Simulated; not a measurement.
## V_F (0) in a 54-atom cell of KF (Fm-3m)

How does the lattice of KF (Fm-3m) respond to V_F at charge 0, and which states lie at the filling edge? The model is a cell of 54 host atoms with 1 F taken out.

Calculated with an electronic-structure code; plane-wave PAW DFT, PBEsol; relaxation and single points of a defect supercell.

## 1. The structure

The cell holds 53 atoms: 27 K and 26 F. Its edges and angles: a = 11.262 Å, b = 11.262 Å, c = 11.262 Å, α = 60.0°, β = 60.0°, γ = 60.0°. It derives from KF (space group Fm-3m). Nearest the centre at fractional (0.500, 0.500, 0.500): K28 at 2.65 Å, K32 at 2.65 Å, K44 at 2.65 Å, K34 at 2.65 Å, K50 at 2.65 Å, K46 at 2.65 Å, F12 at 3.75 Å, F24 at 3.75 Å.

Known beforehand: the electronic dielectric constant, 2.02, and the static one, 6.21, from a response run on this crystal (DFPT, PBEsol) at that run's own cell.

The cell's shortest repeat is 11.3 Å.

Spin is on, and the cell's moment is fixed at 1 μB.

## 2. Geometry, PBEsol

Each atom starts 0.05 Å or so off its site in a random direction: a symmetric start keeps its symmetry, and would miss off-centre moves and Jahn–Teller distortions. Forces are taken at one point at (¼, ¼, ¼). The electron count is odd, so at least one spin is unpaired; this run locks the moment at 1 μB.

q0_M1.relax/input.yaml

```yaml
crystal:
  lattice:
    - [0.0, 7.9632402, 7.9632402]
    - [7.9632402, 0.0, 7.9632402]
    - [7.9632402, 7.9632402, 0.0]
  atoms:
    - { symbol: K, position: [0.0, 0.0, 0.0] }
    - { symbol: F, position: [0.16666667, 0.16666667, 0.16666667] }
    - { symbol: K, position: [0.0, 0.0, 0.33333333] }
    - { symbol: F, position: [0.16666667, 0.16666667, 0.5] }
    - { symbol: K, position: [0.0, 0.0, 0.66666667] }
    - { symbol: F, position: [0.16666667, 0.16666667, 0.83333333] }
    - { symbol: K, position: [0.0, 0.33333333, 0.0] }
    - { symbol: F, position: [0.16666667, 0.5, 0.16666667] }
    - { symbol: K, position: [0.0, 0.33333333, 0.33333333] }
    - { symbol: F, position: [0.16666667, 0.5, 0.5] }
    - { symbol: K, position: [0.0, 0.33333333, 0.66666667] }
    - { symbol: F, position: [0.16666667, 0.5, 0.83333333] }
    - { symbol: K, position: [0.0, 0.66666667, 0.0] }
    - { symbol: F, position: [0.16666667, 0.83333333, 0.16666667] }
    - { symbol: K, position: [0.0, 0.66666667, 0.33333333] }
    - { symbol: F, position: [0.16666667, 0.83333333, 0.5] }
    - { symbol: K, position: [0.0, 0.66666667, 0.66666667] }
    - { symbol: F, position: [0.16666667, 0.83333333, 0.83333333] }
    - { symbol: K, position: [0.33333333, 0.0, 0.0] }
    - { symbol: F, position: [0.5, 0.16666667, 0.16666667] }
    - { symbol: K, position: [0.33333333, 0.0, 0.33333333] }
    - { symbol: F, position: [0.5, 0.16666667, 0.5] }
    - { symbol: K, position: [0.33333333, 0.0, 0.66666667] }
    - { symbol: F, position: [0.5, 0.16666667, 0.83333333] }
    - { symbol: K, position: [0.33333333, 0.33333333, 0.0] }
    - { symbol: F, position: [0.5, 0.5, 0.16666667] }
    - { symbol: K, position: [0.33333333, 0.33333333, 0.33333333] }
    - { symbol: K, position: [0.33333333, 0.33333333, 0.66666667] }
    - { symbol: F, position: [0.5, 0.5, 0.83333333] }
    - { symbol: K, position: [0.33333333, 0.66666667, 0.0] }
    - { symbol: F, position: [0.5, 0.83333333, 0.16666667] }
    - { symbol: K, position: [0.33333333, 0.66666667, 0.33333333] }
    - { symbol: F, position: [0.5, 0.83333333, 0.5] }
    - { symbol: K, position: [0.33333333, 0.66666667, 0.66666667] }
    - { symbol: F, position: [0.5, 0.83333333, 0.83333333] }
    - { symbol: K, position: [0.66666667, 0.0, 0.0] }
    - { symbol: F, position: [0.83333333, 0.16666667, 0.16666667] }
    - { symbol: K, position: [0.66666667, 0.0, 0.33333333] }
    - { symbol: F, position: [0.83333333, 0.16666667, 0.5] }
    - { symbol: K, position: [0.66666667, 0.0, 0.66666667] }
    - { symbol: F, position: [0.83333333, 0.16666667, 0.83333333] }
    - { symbol: K, position: [0.66666667, 0.33333333, 0.0] }
    - { symbol: F, position: [0.83333333, 0.5, 0.16666667] }
    - { symbol: K, position: [0.66666667, 0.33333333, 0.33333333] }
    - { symbol: F, position: [0.83333333, 0.5, 0.5] }
    - { symbol: K, position: [0.66666667, 0.33333333, 0.66666667] }
    - { symbol: F, position: [0.83333333, 0.5, 0.83333333] }
    - { symbol: K, position: [0.66666667, 0.66666667, 0.0] }
    - { symbol: F, position: [0.83333333, 0.83333333, 0.16666667] }
    - { symbol: K, position: [0.66666667, 0.66666667, 0.33333333] }
    - { symbol: F, position: [0.83333333, 0.83333333, 0.5] }
    - { symbol: K, position: [0.66666667, 0.66666667, 0.66666667] }
    - { symbol: F, position: [0.83333333, 0.83333333, 0.83333333] }
  host:
    repeats: [3, 3, 3]
    atoms:
      - { symbol: K, position: [0.0, 0.0, 0.0] }
      - { symbol: F, position: [0.5, 0.5, 0.5] }
basis:
  ecutwfc: 420
  xc_grid: 2
hamiltonian:
  xc: pbesol
  pseudopotentials: { kind: paw, paw: { folder: soft_1 }, xc_functional: pbe }
kpoints:
  mp_grid: { grid: [1, 1, 1], shift: [0.25, 0.25, 0.25] }
magnetization:
  spin_polarized: true
  initial_magnetization: 1
  spin_locking: { lock_magnetization: hard }
scf:
  occupations: { method: fixed }
  max_iter: 100
output:
  forces: true
  charged_corrections:
    epsilon: 2.02
    static_epsilon: 6.21
    defect_position: [0.5, 0.5, 0.5]
relax:
  f_tol: 0.02
  max_steps: 80
  random_displacement: { amplitude: 0.05, seed: 7424 }
checkpoint:
  write: "../q0_M1.relax.run"
  compress: false
  write_wavefunctions: true
  write_every: 100000
```

Command:

```
$ dft run input.yaml --threads 4 --pin off --max-ram 7536MiB --backend cpu --events-out ev --progress --plain --runs-dir out
```

Numbers of over 12 decimals in the logs are rounded to 6 here.

Log:

```text
[... repeated set-up lines and file paths are left out, and long positions are rounded to six places ...]
Engine: dft, x86_64-unknown-linux-gnu
Pseudopotentials: kind: paw
Pseudopotential: K, paw, valence charge 9, recommended cutoff 420 eV (normal), soft_1/K.paw
Pseudopotential: F, paw, valence charge 7, recommended cutoff 420 eV (normal), soft_1/F.paw
Functional definition: PBEsol
  exchange = pbesol_x
  correlation = pbesol_c
Crystal: 53 atoms, lattice volume = 1009.949 Å³
Basis set: ecut = 420 eV, 19795 PW (Γ), exchange–correlation on 160×160×160 points (8 copies of the dense FFT grid, shifted against one another)
Bands: 266, of which v1, the nominal top of the filled ones, is band 213 counted from 1 (212 counted from 0)
Symmetry: 1 space group operations
k-points: 1
Non-local potential: K, projectors of the file, l = 0: 3, l = 1: 2, l = 2: 2
Non-local potential: F, projectors of the file, l = 0: 2, l = 1: 2, l = 2: 1
PAW form: soft (Blöchl's): semilocal exchange-correlation on the pseudo side does not see the compensation charge
PAW frozen core: K, regenerated for the run's functional, and the local potential with it (the file was generated under x = pbe(κ = 0.804, μ = 0.219515), c = pbe(β = 0.066725))
PAW frozen core: F, regenerated for the run's functional, and the local potential with it (the file was generated under x = pbe(κ = 0.804, μ = 0.219515), c = pbe(β = 0.066725))
PAW one-centre angular grid: K, 110 points (default); XC on 64 Gauss nodes
PAW one-centre angular grid: F, 110 points (default); XC on 64 Gauss nodes
Initial density: superposition of atomic densities (chi_scale 0.1, normalization cell, long waves kept (reshape's long-wave potential 0.42 eV rms))
Starting moments: Σ|m| = 1 μB on 53 of 53 sites
Initial wavefunctions: pseudopotential atomic-orbital guess
Functional: x = pbesol(κ = 0.804, μ = 0.123457), c = pbesol(β = 0.046)
SCF iter   1: F=—  HF=-61907.867304 eV  |F-HF|=—  |Δ(HF+E_count)|=         —  Δρ=1.12e-1 (↑1.10e-1 ↓1.12e-1)  dr2=4.53e2  dr2_m=1.52e-1  M=1.000 μB ∫|m|=1.068 μB  β_m=0.30  ethr=3.10e-3  ⟨swp⟩=6.0  Hψ=1546  notcnv=0  defer=100
preconditioner: auto → Resta (q_TF=auto, 2.362 Å⁻¹)  ε∞=3.2  [insulator: Δε(μ)=0.028 eV  Ē_g=15.008 eV  n_scr=228 (ndim 8)  ℏωp=22.5 eV  f_vac=0.000  ε∞_Penn≈3.2]
spin=Collinear: Resta preconditioning applied to the charge; magnetization (m = ρ↑ − ρ↓) channel mixes plain (no charge-response kernel on spin).
SCF iter   2: F=—  HF=-61817.584159 eV  |F-HF|=—  |Δ(HF+E_count)|=    9.03e1  Δρ=1.95e-2 (↑1.91e-2 ↓1.95e-2)  dr2=2.09e1  dr2_m=6.26e-2  M=1.000 μB ∫|m|=1.041 μB  β_m=0.32  ethr=3.10e-3  ⟨swp⟩=4.5  Hψ=1179  notcnv=0  defer=99
SCF iter   3: F=—  HF=-61813.450822 eV  |F-HF|=—  |Δ(HF+E_count)|=    4.13e0  Δρ=1.28e-2 (↑1.22e-2 ↓1.28e-2)  dr2=8.25e0  dr2_m=2.98e-2  M=1.000 μB ∫|m|=1.028 μB  β_m=0.59  ethr=3.10e-3  ⟨swp⟩=3.0  Hψ=1000  notcnv=0  defer=100
SCF iter   4: F=—  HF=-61811.756378 eV  |F-HF|=—  |Δ(HF+E_count)|=    1.69e0  Δρ=4.71e-3 (↑4.46e-3 ↓4.71e-3)  dr2=5.63e-1  dr2_m=6.75e-4  M=1.000 μB ∫|m|=1.013 μB  β_m=0.63  ethr=1.94e-3  ⟨swp⟩=2.5  Hψ=940  notcnv=0  defer=101
SCF iter   5: F=—  HF=-61811.844388 eV  |F-HF|=—  |Δ(HF+E_count)|=   8.80e-2  Δρ=2.20e-3 (↑2.20e-3 ↓2.19e-3)  dr2=1.35e-1  dr2_m=2.08e-4  M=1.000 μB ∫|m|=1.013 μB  β_m=0.64  ethr=1.32e-4  ⟨swp⟩=3.5  Hψ=901  notcnv=0  defer=103
SCF iter   6: F=—  HF=-61811.904070 eV  |F-HF|=—  |Δ(HF+E_count)|=   5.97e-2  Δρ=4.15e-4 (↑4.10e-4 ↓4.15e-4)  dr2=8.18e-3  dr2_m=2.26e-5  M=1.000 μB ∫|m|=1.014 μB  β_m=0.82  ethr=3.17e-5  ⟨swp⟩=3.0  Hψ=812  notcnv=0  defer=103
SCF iter   7: F=—  HF=-61811.923835 eV  |F-HF|=—  |Δ(HF+E_count)|=   1.98e-2  Δρ=1.17e-4 (↑1.10e-4 ↓1.17e-4)  dr2=6.22e-4  dr2_m=1.67e-6  M=1.000 μB ∫|m|=1.014 μB  β_m=0.91  ethr=1.92e-6  ⟨swp⟩=2.5  Hψ=857  notcnv=0  defer=103
SCF iter   8: F=—  HF=-61811.924671 eV  |F-HF|=—  |Δ(HF+E_count)|=   8.36e-4  Δρ=6.05e-5 (↑5.96e-5 ↓6.05e-5)  dr2=1.02e-4  dr2_m=2.61e-7  M=1.000 μB ∫|m|=1.014 μB  β_m=0.86  ethr=1.46e-7  ⟨swp⟩=2.5  Hψ=768  notcnv=0  defer=103
SCF iter   9: F=—  HF=-61811.924699 eV  |F-HF|=—  |Δ(HF+E_count)|=   2.81e-5  Δρ=3.75e-5 (↑3.75e-5 ↓3.74e-5)  dr2=3.38e-5  dr2_m=5.61e-8  M=1.000 μB ∫|m|=1.014 μB  β_m=0.74  ethr=2.39e-8  ⟨swp⟩=2.0  Hψ=799  notcnv=0  defer=103
SCF iter  10: F=-61811.924700 eV  HF=-61811.924700 eV  |F-HF|=4.63e-7  |Δ(HF+E_count)|=   5.03e-7  Δρ=5.53e-6 (↑5.53e-6 ↓5.17e-6)  dr2=9.65e-7  dr2_m=5.70e-9  M=1.000 μB ∫|m|=1.014 μB  ethr=2.35e-9  ⟨swp⟩=1.0  Hψ=1339  notcnv=0
SCF 1 converged in 10 iterations: F = -61811.924700 eV  dr2 = 9.65e-7
  greatest PAW one-centre occupation: 0.987 electrons in one spin orbital (limit 2), on the K atom at site 27 (counted from 0), in its partial waves of l = 0
relax step   1: F+E_penalty+E_count = -61811.92470033 eV  Δ(F+E_penalty+E_count) = +0.000e0 eV  max|allowed force component| = 3.299e-1 eV/Å  Δτ_max = 0.0000 Å  (10 SCF iters, dr2 threshold 1.00e-5 eV, accepted)
[... the SCF cycles and remarks between the steps are left out from here to the last step ...]
relax step   2: F+E_penalty+E_count = -61812.06973088 eV  Δ(F+E_penalty+E_count) = -1.450e-1 eV  max|allowed force component| = 3.126e-1 eV/Å  Δτ_max = 0.1949 Å  (8 SCF iters, dr2 threshold 6.80e-6 eV, accepted)
relax step   3: F+E_penalty+E_count = -61812.16041382 eV  Δ(F+E_penalty+E_count) = -9.068e-2 eV  max|allowed force component| = 9.369e-3 eV/Å  Δτ_max = 0.0879 Å  (7 SCF iters, dr2 threshold 6.11e-6 eV, accepted)
iter 1 solved again at ethr=3.18e-10 eV; its pass at ethr=3.10e-3 eV (dr2=1.35e-6 eV) is discarded
SCF iter   1: F=—  HF=-61812.160416 eV  |F-HF|=—  |Δ(HF+E_count)|=         —  Δρ=6.83e-6 (↑6.18e-6 ↓6.83e-6)  dr2=1.35e-6  dr2_m=5.40e-9  M=1.000 μB ∫|m|=1.014 μB  β_m=0.30  ethr=3.18e-10  ⟨swp⟩=1.0  Hψ=1370  notcnv=0  defer=103
SCF iter   2: F=—  HF=-61812.160415 eV  |F-HF|=—  |Δ(HF+E_count)|=   8.72e-7  Δρ=2.74e-6 (↑2.31e-6 ↓2.74e-6)  dr2=3.84e-7  dr2_m=3.23e-9  M=1.000 μB ∫|m|=1.014 μB  β_m=0.41  ethr=3.18e-10  ⟨swp⟩=2.0  Hψ=670  notcnv=0  defer=103
SCF iter   3: F=—  HF=-61812.160415 eV  |F-HF|=—  |Δ(HF+E_count)|=   6.12e-7  Δρ=1.31e-6 (↑1.21e-6 ↓1.31e-6)  dr2=1.34e-7  dr2_m=1.02e-9  M=1.000 μB ∫|m|=1.014 μB  β_m=0.70  ethr=9.04e-11  ⟨swp⟩=2.0  Hψ=723  notcnv=0  defer=103
SCF iter   4: F=-61812.160415 eV  HF=-61812.160415 eV  |F-HF|=1.15e-8  |Δ(HF+E_count)|=   1.62e-7  Δρ=2.01e-7 (↑1.71e-7 ↓2.01e-7)  dr2=2.94e-9  dr2_m=3.43e-11  M=1.000 μB ∫|m|=1.014 μB  ethr=2.35e-11  ⟨swp⟩=3.5  Hψ=1336  notcnv=0
SCF 4 converged in 4 iterations: F = -61812.160415 eV  dr2 = 2.94e-9
relax step   4: F+E_penalty+E_count = -61812.16041467 eV  Δ(F+E_penalty+E_count) = -8.467e-7 eV  max|allowed force component| = 9.406e-3 eV/Å  Δτ_max = 0.0000 Å  (4 SCF iters, accepted)
NSCF: frozen V_eff on 1 k-points
the search or the solves at the SCF's close seem to have found levels that the self-consistency loop had missed (the run counts 4). By its estimate they hold under 1e-12 electrons; where the run keeps them, the occupations were computed again with them
SCF converged after 4 iterations
Magnetization: 1.0000 μB (213.0000 up, 212.0000 down)
Absolute magnetization: 1.0164 μB (∫|ρ↑−ρ↓|, with the PAW one-centre terms)
Spin contamination: 0.0003 ħ² per cell (⟨S²⟩ above its minimum at these occupations)
Per-site moments (μB) at R_I (Å): [(0.000567459, 1.084836), (0.000207416, 1.093792), (0.000555625, 1.092184), [... 50 left out ...]
Free energy (F): -61812.160415 eV
Harris-Foulkes:  -61812.160415 eV  (|F-HF|=1.15e-8)
Internal energy: -61812.160415 eV  (E = F + TS)
E sigma→0 (E₀):  -61812.160415 eV
Fermi energy:    6.547402 (↑ 6.547402, ↓ 1.391870) eV
--- Per-component energies (eV) ---
  E_band       = -3323.276768
  E_kinetic    = 12038.660167
  E_local      = -29880.965817  (includes V_loc(G=0)·N_el)
  E_nonlocal   = 2637.529497
  E_hartree    = 10792.861689
  E_xc         = -5614.256117
  E_vxc        = -7018.558107  (∫ρ·V_xc dr)
  E_paw        = -25718.359256  (= ΣΔE_a)
  E_vpaw       = -2685.684496  (= ΣTr[D̂ρ^β])
  E_aug_tail   = 0.018012  (compensation charges beyond the density's cutoff)
  E_ewald      = -26071.665001
  E_core_change = 4.016412  (= ΣΔE_core)
  E_smearing   = -0.000000  (= −TS)
  E_closure    = -0.000000  (closes the sum)
  Σ components = -61812.160415   (vs F -61812.160415, Δ=0.00e0)
--- Forces (eV/Å), atoms counted from 1 ---
  atom   1  K     -0.00018559     0.00069319     0.00144367
  atom   2  F     -0.00072562    -0.00157957    -0.00186289
  [... 9 atoms left out ...]
  atom  12  F     -0.00464965    -0.00361097     0.00460101
  [... 3 atoms left out ...]
  atom  16  F     -0.00445980    -0.00435883    -0.00307346
  [... 11 atoms left out ...]
  atom  28  K      0.00184322    -0.00145971    -0.00617706
  atom  29  F     -0.00826625    -0.00335597    -0.00058529
  [... 1 atom left out ...]
  atom  31  F     -0.00157520     0.00441136    -0.00603779
  atom  32  K     -0.00064243    -0.00370896     0.00508610
  [... 1 atom left out ...]
  atom  34  K      0.00361449     0.00240113     0.00166457
  [... 9 atoms left out ...]
  atom  44  K     -0.00298498    -0.00819778    -0.00064696
  [... 1 atom left out ...]
  atom  46  K      0.00641197     0.00805981     0.00492483
  [... 3 atoms left out ...]
  atom  50  K      0.00272658    -0.00253237     0.00236020
  [... 3 atoms left out ...]
  max |Σ_I F_I| component: 5.13e-6 eV/Å
--- Band table (eV) ---
  k-point 0 ↑: bands = ["-24.5130", "-24.4838", "-24.4793", "-24.4770", [... 258 left out ...] "11.8473", "11.9002", "11.9019", "11.9585"]
  k-point 0 ↓: bands = ["-24.4983", "-24.4672", "-24.4615", "-24.4593", [... 258 left out ...] "11.8781", "11.9291", "11.9308", "11.9794"]
--- Relaxed structure (4 steps of the walk, 4 accepted, 0 SCFs on fresh bases) ---
  F+E_penalty+E_count = -61812.16041467 eV   max|allowed force component| = 9.406e-3 eV/Å
  atoms:
    - { symbol: K, position: [-0.000128, 0.000484, -9.447082662321371e-5] }
    - { symbol: F, position: [0.166423, 0.166955, 0.166421] }
    [... 9 atoms left out ...]
    - { symbol: F, position: [0.165621, 0.500360, 0.834394] }
    [... 3 atoms left out ...]
    - { symbol: F, position: [0.166021, 0.834591, 0.500012] }
    [... 11 atoms left out ...]
    - { symbol: K, position: [0.327064, 0.327520, 0.672816] }
    - { symbol: F, position: [0.499882, 0.500587, 0.834239] }
    [... 1 atom left out ...]
    - { symbol: F, position: [0.499993, 0.834853, 0.165479] }
    - { symbol: K, position: [0.327068, 0.673178, 0.327028] }
    [... 1 atom left out ...]
    - { symbol: K, position: [0.326947, 0.673336, 0.672917] }
    [... 9 atoms left out ...]
    - { symbol: K, position: [0.672951, 0.327260, 0.327254] }
    [... 1 atom left out ...]
    - { symbol: K, position: [0.672756, 0.327324, 0.672726] }
    [... 3 atoms left out ...]
    - { symbol: K, position: [0.672898, 0.673299, 0.327033] }
    [... 3 atoms left out ...]
```

It took 1.9 min on 4 threads of Intel Xeon Platinum 8259CL at 2.50GHz (Skylake/Cascade Lake), shared host; peak memory 3 GiB; 7.3 min of CPU time.

Relaxation path:

| step | energy less that of the first step (eV) | largest force component (eV/Å) |
| --- | --- | --- |
| 1 | 0.0000 | 0.3299 |
| 2 | -0.1450 | 0.3126 |
| 3 | -0.2357 | 0.0094 |
| 4 | -0.2357 | 0.0094 |

The atoms that moved most (Å, from the sites as typed, ahead of the random displacement, the mean shift of all atoms taken out):

| atom | dx | dy | dz | length |
| --- | --- | --- | --- | --- |
| K34 | 0.100 | 0.000 | -0.001 | 0.100 |
| K44 | -0.100 | 0.003 | -0.001 | 0.100 |
| K50 | 0.000 | 0.001 | 0.099 | 0.099 |
| K28 | 0.000 | 0.001 | -0.099 | 0.099 |
| K32 | -0.001 | -0.099 | -0.001 | 0.099 |
| K46 | -0.002 | 0.098 | -0.002 | 0.098 |
| F41 | 0.000 | 0.024 | 0.005 | 0.025 |
| F49 | 0.003 | 0.000 | 0.024 | 0.025 |

The largest force component ends at 0.0094 eV/Å, within the tolerance of 0.02 eV/Å. The energy fell by 0.24 eV, counted from the randomly displaced start.

The atoms nearest to the centre after the run:

| atom | distance (Å) |
| --- | --- |
| K28 | 2.751 |
| K46 | 2.751 |
| K44 | 2.751 |
| K32 | 2.755 |
| K50 | 2.757 |
| K34 | 2.757 |
| F24 | 3.760 |
| F22 | 3.761 |
| F43 | 3.762 |
| F39 | 3.762 |
| F10 | 3.764 |
| F16 | 3.765 |
| F45 | 3.766 |
| F26 | 3.766 |
| F12 | 3.766 |
| F29 | 3.767 |

(Part 1 of 2 ends here.)

[Logs are printed without paths, hosts, clocks, repeated set-up lines and the standing remarks that a program may print on its own settings, such as how far it seeks lower states.]

[Hosts, paths, dates, database ids (printed as entryN), source tags and the programs' standing remarks are cut or masked in the printed files.]

[A defect's name tells the site on which it was built; relaxed atoms can leave that site.]

[For some hosts the program warned that the k-mesh of the response run may be too coarse for force constants and the static dielectric constant; such warnings are not shown here.]
